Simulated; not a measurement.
## Second-order optical response of BaTiO3

Aim: the second-order susceptibility of BaTiO3, which has no centre of inversion. The cell comes from an older database entry, whose edges can differ from later determinations, mostly by under a per cent.

Method: DFT, PBE, plane-wave PAW, default files, scalar-relativistic, independent-particle optical response without local fields.

The database entry behind the starting cell differs from later determinations by our own check (c/a about 0.6 % short), so it need not match the best structure at ambient conditions.

## 1. Set-up

The structure is tetragonal, space group P4mm (No. 99). Conventional cell: a = 4.000 Å, b = 4.000 Å, c = 4.018 Å, α = 90.00°, β = 90.00°, γ = 90.00°. Nearest to Ba lie 12 O at 2.79 to 2.88 Å. Nearest to Ti lie 6 O at 1.89 to 2.13 Å. Nearest to O lie 2 Ti at 2.00 Å and 4 Ba at 2.79 to 2.88 Å. Nearest to O lie 2 Ti at 1.89 to 2.13 Å and 4 Ba at 2.83 Å. Farther neighbours and most contacts between anions are not listed.

## 2. Ground state and bands

The self-consistent density comes first; it also tells whether there is a gap, which decides the occupations and the need for a Drude term.

This step: DFT, PBE, plane-wave PAW, default files, scalar-relativistic, ground state.

Contents of input.yaml:

```yaml
crystal:
  lattice:
    - [3.9998, 0.0, 0.0]
    - [0.0, 3.9998, 0.0]
    - [0.0, 0.0, 4.018]
  atoms:
    - { symbol: Ba, position: [0.0, 0.0, 0.0] }
    - { symbol: Ti, position: [0.5, 0.5, 0.49] }
    - { symbol: O, position: [0.0, 0.5, 0.517] }
    - { symbol: O, position: [0.5, 0.0, 0.517] }
    - { symbol: O, position: [0.5, 0.5, 0.019] }
kpoints:
  mp_grid: { grid: [6, 6, 6] }
  band_path:
    path:
      - [[0.0, 0.0, 0.0], [0.0, 0.5, 0.0], [0.5, 0.5, 0.0], [0.0, 0.0, 0.0], [0.0, 0.0, 0.5], [0.0, 0.5, 0.5], [0.5, 0.5, 0.5], [0.0, 0.0, 0.5]]
      - [[0.0, 0.5, 0.0], [0.0, 0.5, 0.5]]
      - [[0.5, 0.5, 0.0], [0.5, 0.5, 0.5]]
    npoints: 6
scf:
  occupations: { method: fermi_dirac, width: 0.05 }
  n_extra_bands: 9
hamiltonian:
  xc: pbe
  pseudopotentials: { kind: paw }
output:
  forces: true
  stress: true
  populations: true
  write_bands: true
  write_density: true
  write_potential: true
  elf: true
  volumetric_format: npy
```

Run with:

```
> dft run input.yaml --threads 4 --pin off --max-ram 8192MiB --backend cpu --events-out ev --progress --plain --runs-dir out
```

Numbers of over 12 decimals in the logs are rounded to 6 here.

The program printed:

```text
[...]
Crystal: 5 atoms, lattice volume = 64.282 Å³
Basis set: ecut = 420 eV, 1237 PW (Γ), exchange–correlation on 54×54×54 points (8 copies of the dense FFT grid, shifted against one another)
Bands: 29, of which v1, the nominal top of the filled ones, is band 20 counted from 1 (19 counted from 0)
[...]
Space group: P4mm (ITA 99), of the structure as read, at distance tolerance 4.0e-5 Å
k-points: 40 of 216 (time reversal used)
[...]
preconditioner: auto → Resta (q_TF=auto, 2.521 Å⁻¹)  ε∞=4.7  [insulator: Δε(μ)=1.818 eV  Ē_g=13.608 eV  σ=0.050 eV  W_gap=1.00  n_scr=18 (ndim 8)  ℏωp=26.2 eV  f_vac=0.000  D(μ)=0.00/eV (n_scr^D=0)  ε∞_Penn≈4.7]
[...]
SCF 1 converged in 6 iterations: F = -10159.577571 eV  dr2 = 5.16e-9
[...]
SCF converged after 6 iterations
Free energy (F): -10159.577571 eV
[...]
Fermi energy:    11.240579 eV
[...]
```

Elapsed: 4.3 s, on 4 threads of Arm Neoverse V2, shared host; peak memory 0.43 GiB; 16 s of CPU time.

Read-outs, printed or worked out from the files:

| Property | Result |
| --- | --- |
| free energy | -10159.5776 eV |
| Fermi energy | 11.24 eV |
| gap by band count | 1.836 eV |
| electrons | 40 |
| symmetry operations | 8 |
| pressure | 2.428 GPa |
| volume | 64.28 Å³ |
| gap on the path | 1.836 eV |
| least direct gap on the path | 2.088 eV |

There is a gap, 1.84 eV on the path. The cell is left with a pressure of 2.4 GPa and forces up to 0.31 eV/Å, as it stands unrelaxed at this level.

## 3. Spectrum

With the density converged, the vertical transitions are summed over the zone.

This step: DFT, PBE, plane-wave PAW, default files, scalar-relativistic, independent-particle optical response without local fields.

input.yaml, the sections that differ from step 2:

```yaml
kpoints:
  mp_grid: { grid: [6, 6, 6] }
scf:
  occupations: { method: fixed }
output:
  optics:
    e_range: [0, 22]
    de: 0.05
    sigma: 0.15
    nscf_kmesh: { grid: [8, 8, 8] }
    bands: { spectra_wanted_up_to: 22 }
# crystal, hamiltonian: as in step 2
```

The program printed:

```text
[...]
Crystal: 5 atoms, lattice volume = 64.282 Å³
Basis set: ecut = 420 eV, 1237 PW (Γ)
Bands: 25, of which v1, the nominal top of the filled ones, is band 20 counted from 1 (19 counted from 0)
Symmetry: 8 space group operations
[...]
k-points: 40 of 216 (time reversal used)
[...]
SCF iter   1: F=—  HF=-10159.577784 eV  |F-HF|=—  |Δ(HF+E_count)|=         —  Δρ=1.57e-3  dr2=9.48e-4  ethr=1.77e-3  ⟨swp⟩=4.3  Hψ=4219  notcnv=0  defer=74
[...]
SCF iter  10: F=-10159.578205 eV  HF=-10159.578205 eV  |F-HF|=1.82e-12  |Δ(HF+E_count)|=  1.82e-11  Δρ=4.52e-8  dr2=1.73e-12  ethr=1.00e-12  ⟨swp⟩=9.5  Hψ=4342  notcnv=0
SCF 1 converged in 10 iterations: F = -10159.578205 eV  dr2 = 1.73e-12
[...]
NSCF: frozen V_eff on 75 k-points
output.optics: what the bands over the 60 summed would add to eps1, eps2 and the energy-loss function is held between a lower and an upper bound (7 Lanczos steps). eps1, eps2 and their loss function (loss_summed_bands) are given on every row as the summed bands alone make them. Along an axis, on a row where the two bounds hold the loss function to about 1 % of the greater of itself and 0.5 % of |1/eps|, its cell (loss_completed) is given, with the completed eps1 and eps2 that it is formed of (a cell that is left empty reads nan in the table and null in the record). The two bounds hold it so along every axis on all 441 rows up to 22.000 eV. [rest of the remark cut]
SCF converged after 10 iterations
Free energy (F): -10159.578205 eV
[...]
Internal energy: -10159.578205 eV  (E = F + TS)
E sigma→0 (E₀):  -10159.578205 eV
Fermi energy:    10.302115 eV
[...]
--- Band table (eV; the first three rows and the last of 40) ---
  k-point 0: bands = [... 16 lower, 9.1493, 10.0358, 10.0502, 10.0502, 12.1378, 12.3488, 12.3488, 14.3317, ... 1 higher]
  k-point 1: bands = [... 16 lower, 8.9394, 9.4846, 9.9331, 9.9331, 12.1687, 12.7845, 12.7845, 14.3308, ... 1 higher]
  k-point 2: bands = [... 16 lower, 8.5743, 8.7124, 9.7283, 9.7283, 12.2322, 13.5422, 13.5422, 14.3312, ... 1 higher]
  k-point 39: bands = [... 16 lower, 7.9500, 10.2186, 10.2186, 10.3021, 14.5080, 14.5080, 14.5099, 16.9427, ... 1 higher]
```

The job ended after 42 s (4 threads; peak memory 1.5 GiB; 2.7 min of CPU time).

This step gave:

| Property | Result |
| --- | --- |
| electronic dielectric constant ε∞, mean over x, y and z (by symmetry where fewer were run) | 6.612 |
| absorption onset, first axis (α over 10⁴ cm⁻¹, or the direct gap if that lies higher) | 2.093 eV |
| main peak of Im epsilon, first axis | 4.147 eV |
| photocurrent from vertical transitions in a film 500 nm thick on a perfect mirror (two passes), AM1.5G, no front reflection, all carriers collected | 12.17 mA/cm² |
| least direct gap on the mesh | 2.088 eV |
| bands summed | 60 |
| spectra valid up to | 29.79 eV |
| program's estimate of the k-sum error in Im epsilon | 0.16 % |
| electrons in the f-sum | 27.16 |

The Im ε by photon energy; read off at these points:

| photon energy (eV) | E ∥ x or y | E ∥ z |
| --- | --- | --- |
| 1.50 | 0 | 0 |
| 2.00 | 0.0896 | 8.5e-4 |
| 2.50 | 2.17 | 0.749 |
| 3.00 | 4.06 | 2.73 |
| 3.50 | 6.14 | 5.68 |
| 4.00 | 9.02 | 9.04 |
| 4.15 | 9.58 | 10.1 |
| 4.50 | 6.53 | 7.68 |
| 5.00 | 3.83 | 4.53 |
| 5.50 | 2.85 | 3.32 |
| 6.00 | 2.75 | 2.92 |
| 6.50 | 3.76 | 4.13 |
| 7.00 | 4.63 | 4.85 |
| 7.50 | 3.96 | 4.07 |
| 8.00 | 3.75 | 4.03 |
| 8.50 | 4.94 | 5.25 |
| 8.75 | 5.25 | 5.30 |
| 8.85 | 5.30 | 5.25 |
| 9.00 | 5.04 | 5.15 |
| 9.50 | 3.99 | 4.34 |
| 10.00 | 4.64 | 4.45 |
| 10.50 | 4.44 | 4.23 |
| 11.00 | 3.55 | 3.56 |
| 11.50 | 2.83 | 2.83 |
| 12.00 | 2.64 | 2.72 |
| 12.50 | 1.40 | 1.40 |
| 13.00 | 1.16 | 1.16 |
| 13.50 | 1.03 | 1.01 |
| 14.00 | 0.803 | 0.819 |
| 14.50 | 0.409 | 0.373 |
| 15.00 | 0.493 | 0.472 |
| 15.50 | 1.32 | 1.32 |
| 16.00 | 1.18 | 1.14 |
| 16.50 | 1.35 | 1.30 |
| 17.00 | 2.12 | 2.05 |
| 17.50 | 2.83 | 2.77 |
| 18.00 | 3.92 | 4.05 |
| 18.50 | 4.62 | 4.62 |
| 19.00 | 5.04 | 4.91 |
| 19.50 | 3.01 | 3.01 |
| 20.00 | 2.22 | 2.16 |
| 20.50 | 1.85 | 1.85 |
| 21.00 | 2.02 | 2.07 |
| 21.50 | 1.69 | 1.68 |
| 22.00 | 1.30 | 1.39 |

The most distinct maxima of the Im ε (E ∥ x or y) lie at 4.15, 6.95, 8.85 and 19.00 eV, the highest at 4.15 eV. 

## 4. Second-order susceptibility

Perturbation theory gives the static χ(2) as a third derivative of the energy, with local fields and without empty bands; it vanishes with a centre of inversion.

This step: DFT, PBE, plane-wave PAW, default files, scalar-relativistic, static second-order response by perturbation theory.

input.yaml, as its differences from that of step 3:

```diff
@@ -18,8 +18,3 @@
   pseudopotentials: { kind: paw }
-output:
-  optics:
-    e_range: [0, 22]
-    de: 0.05
-    sigma: 0.15
-    nscf_kmesh: { grid: [8, 8, 8] }
-    bands: { spectra_wanted_up_to: 22 }
+dielectric:
+  raman: true
```

The program printed:

```text
[...]
Crystal: 5 atoms, lattice volume = 64.282 Å³
Basis set: ecut = 420 eV, 1237 PW (Γ), exchange–correlation on 54×54×54 points (8 copies of the dense FFT grid, shifted against one another)
Bands: 25, of which v1, the nominal top of the filled ones, is band 20 counted from 1 (19 counted from 0)
[...]
k-points: 80 of 216 (irreducible under 2 space group operations, time reversal used)
[...]
SCF 1 converged in 9 iterations: F = -10159.577571 eV  dr2 = 4.33e-11
[...]
DFPT response loops at Γ: preconditioner auto → none (the input reference at scf.mixing.eps_inf says where Resta's filter doesn't serve); β = 0.50; Broyden in place of MSR1
[...]
Bands: 21, of which v1, the nominal top of the filled ones, is band 20 counted from 1 (19 counted from 0)
k-points: 40 of 512 (time reversal used)
[...]
SCF 1 converged in 8 iterations: F = -10159.573147 eV  dr2 = 1.09e-11
[...]
SCF converged after 9 iterations
Free energy (F): -10159.577571 eV
[...]
Fermi energy:    10.302041 eV
[...]
ε∞ (high-frequency dielectric tensor):
[...]
solved inside a basis spanned on kpoints, on 8×8×8 k-points: ε∞ is read to err by 2.1e-2, Z* by 2.7e-2 e (field_mesh: kpoints solves on kpoints); Z* is corrected for what the basis lacks
[...]
```

The job ended after 2.8 min (4 threads; peak memory 1.3 GiB).

Read-outs, printed or worked out from the files:

* largest chi(2) component at low energy: 43.57 pm/V

Static second-order susceptibility; symmetry ties some of these components together. Chi2, by row:

| component | χ(2) (pm/V) | d (pm/V) |
| --- | --- | --- |
| xxz | 18.05 | 9.03 |
| yyz | 18.05 | 9.03 |
| zzz | 43.57 | 21.79 |

## 5. Outcome

- gap on the path: 1.84 eV
- least direct gap on the path: 2.09 eV
- electronic dielectric constant ε∞, mean over x, y and z (by symmetry where fewer were run) (independent particles): 6.61
- absorption onset, first axis (α over 10⁴ cm⁻¹, or the direct gap if that lies higher): 2.09 eV
- main peak of Im epsilon, first axis: 4.15 eV
- photocurrent from vertical transitions in a film 500 nm thick on a perfect mirror (two passes), AM1.5G, no front reflection, all carriers collected: 12.2 mA/cm²
- largest chi(2) component at low energy (second-order susceptibility): 43.6 pm/V

In words: The largest component at low energy is 43.6 pm/V. In the base spectrum excitons and phonon-assisted transitions are missing, and so are local fields; PBE gaps are as a rule too small, which pulls the onset down and ε∞ up. In the base run ε includes the program's bounded estimate of what the bands above those summed add. Spin-orbit coupling is left out although heavy atoms are present.

[Logs are printed without paths, hosts, clocks, repeated set-up lines and the standing remarks that a program may print on its own settings, such as how far it seeks lower states.]

[Hosts, paths, dates, database ids (printed as entryN), source tags and the programs' standing remarks are cut or masked in the printed files.]
